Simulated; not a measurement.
Consider KVF3, space group Pm-3m.

```cif
data_structure
_symmetry_space_group_name_H-M 'P 1'
_symmetry_Int_Tables_number 1
_cell_length_a 4.1310
_cell_length_b 8.2620
_cell_length_c 5.8421
_cell_angle_alpha 45.000
_cell_angle_beta 90.000
_cell_angle_gamma 90.000
_cell_volume 140.99
loop_
_atom_site_label
_atom_site_type_symbol
_atom_site_fract_x
_atom_site_fract_y
_atom_site_fract_z
_atom_site_occupancy
K1 K 0.00000 0.00000 0.00000 1
K2 K 0.00000 0.50000 0.00000 1
V3 V 0.50000 0.00000 0.50000 1
V4 V 0.50000 0.50000 0.50000 1
F5 F 0.50000 0.25000 0.00000 1
F6 F 0.50000 0.75000 0.00000 1
F7 F 0.00000 0.00000 0.50000 1
F8 F 0.00000 0.50000 0.50000 1
F9 F 0.50000 0.75000 0.50000 1
F10 F 0.50000 0.25000 0.50000 1
```

Method: r²SCAN with U = 1.6 eV on V d; plane-wave spin-polarised DFT, collinear, default PAW files, self-consistent single point. Run with cutoff 500 eV, 8×4×8 k-mesh, Fermi-Dirac occupations, smearing width 0.05 eV, r2SCAN, search for lower states off, initial order antiferro q=(0,1/2,1/2) +-, supercell matrix ([1, 0, 0], [0, 2, 0], [0, 1, 1]), start orbitals matrices of the lowest run so far, PAW set soft 2, starting moments 0 0 2 -2 0 0 0 0 0 0 μB. Functional: r²SCAN with U = 1.6 eV on V d. The cell is a database entry; whether it is the phase that this substance takes at low temperature was not checked, so the results belong to this structure alone. The program's own search for lower states was off in the run that this rests on.

**Question.** Predict the site moment.

Opposed moments of equal size cancel, so the cell has no net moment. Symmetry leaves 4 kinds of site among the 10 atoms, and equivalent atoms carry values of equal size. Of the site moment by atom, the largest in size is 2.26 μB, on V3.

Site moment by atom:

```csv
atom,site moment (μB)
K1,0.00
K2,0.00
V3,2.26
V4,-2.26
F5,0.00
F6,0.00
F7,0.03
F8,-0.03
F9,0.00
F10,0.00
```

The run (SCF, r2SCAN+U, spin-polarised, KVF3, 10 atoms, k-mesh 8×4×8, cutoff 500 eV) took 21 s on 4 threads of Arm Neoverse V2, shared host.

[Logs and program files are shortened in this print: banners, set-up blocks, solver, clock and traceback lines can be left out without a mark of their own.]

[Logs are printed without paths, hosts, clocks, repeated set-up lines and the standing remarks that a program may print on its own settings, such as how far it seeks lower states.]

[Hosts, paths, dates, database ids (printed as entryN), source tags and the programs' standing remarks are cut or masked in the printed files.]

[Where a cell is said to come from a database of computed structures, the database is the Materials Project.]
